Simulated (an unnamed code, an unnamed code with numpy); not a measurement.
## GaN: strain of the second free axis against imposed strain, fitted and tested on a withheld row

System: GaN, 1 Ga and 1 N in the cell. From the study “GaN under uniaxial strain along [110]”.

Method: DFT r2SCAN, spin-orbit coupling, plane waves, PAW; PAW set soft_1 (unnamed code). Settings shared by all rows: cutoff 600 eV, 8×8×8 k-mesh. Under compression the gap changes by -20 meV for each per cent of compression (line through 5 points, worst residual 3 meV). Under tension the gap changes by -68 meV for each per cent of tension (line through 5 points, worst residual 1 meV). Semilocal functionals usually give gaps that are too small, and light masses that are too light along with them.

Strain along [110] imposed, the two axes across it free; first free axis [1-10], second [001].

Results; the value marked ? is withheld:

| imposed strain | strain of the second free axis |
| --- | --- |
| -0.02 | 0.01131 |
| -0.015 | ? |
| -0.01 | 0.00582 |
| -0.005 | 0.00291 |
| 0 | 0.00000 |
| 0.005 | -0.00291 |
| 0.01 | -0.00584 |
| 0.015 | -0.00885 |
| 0.02 | -0.01185 |

What strain of the second free axis should the row at imposed strain = -0.015 hold? Fit a suitable law to the other rows.

**Law.** Within linear elasticity a free axis answers in proportion to the imposed strain x; a constant takes up the residual stress of the start and a quadratic term the anharmonic part. In symbols, η = c0 + c1 x + c2 x².

**Fit.** Least squares on 8 rows gives c0 = 2.8403e-5, c1 = -0.580077 and c2 = -0.734174.

| imposed strain | computed | fit | computed − fit |
| --- | --- | --- | --- |
| -0.02 | 0.01131 | 0.011336 | -0.000026 |
| -0.01 | 0.00582 | 0.005756 | 0.000064 |
| -0.005 | 0.00291 | 0.002910 | 0.000000 |
| 0 | 0.00000 | 0.000028 | -0.000028 |
| 0.005 | -0.00291 | -0.002890 | -0.000020 |
| 0.01 | -0.00584 | -0.005846 | 0.000006 |
| 0.015 | -0.00885 | -0.008838 | -0.000012 |
| 0.02 | -0.01185 | -0.011867 | 0.000017 |

The ratio is c1 = -0.58.

**Prediction.** At imposed strain = -0.015 the law predicts 0.008564. The computed value is 0.00858, 0.000016 above the prediction (0.2 % of it). The row lies between fitted rows, so this is an interpolation. The miss is smaller than the rms residual of the fit, 0.000028.

Measured cost of this study's runs, whether or not they are used above (unnamed code, r2SCAN, spin-orbit, GaN, 2 atoms, k-mesh 8×8×8, cutoff 600 eV), all on 4 threads of Intel Xeon at 2.50GHz (Skylake/Cascade Lake), shared host:

| run | dense mesh | runs | wall time |
| --- | --- | --- | --- |
| SCF | – | 2 | 7.8 to 8.3 s each |
| cell relaxation | – | 2 | 16 to 31 s each |
| SCF, dense-mesh levels and bands, from a saved state | 16×16×16 | 1 | 25 s |
| SCF and states at listed k-points, from a saved state | – | 9 | 18 to 28 s each |
| relaxation of atoms | – | 18 | 60 to 85 s each |
| SCF, dense-mesh levels and bands, from a saved state | 8×8×8 | 8 | 27 to 32 s each |

Each time is that of one step. Some steps read the files of earlier runs, which need not all be listed here.

[Hosts, paths, dates, database ids (printed as entryN), source tags and the programs' standing remarks are cut or masked in the printed files.]
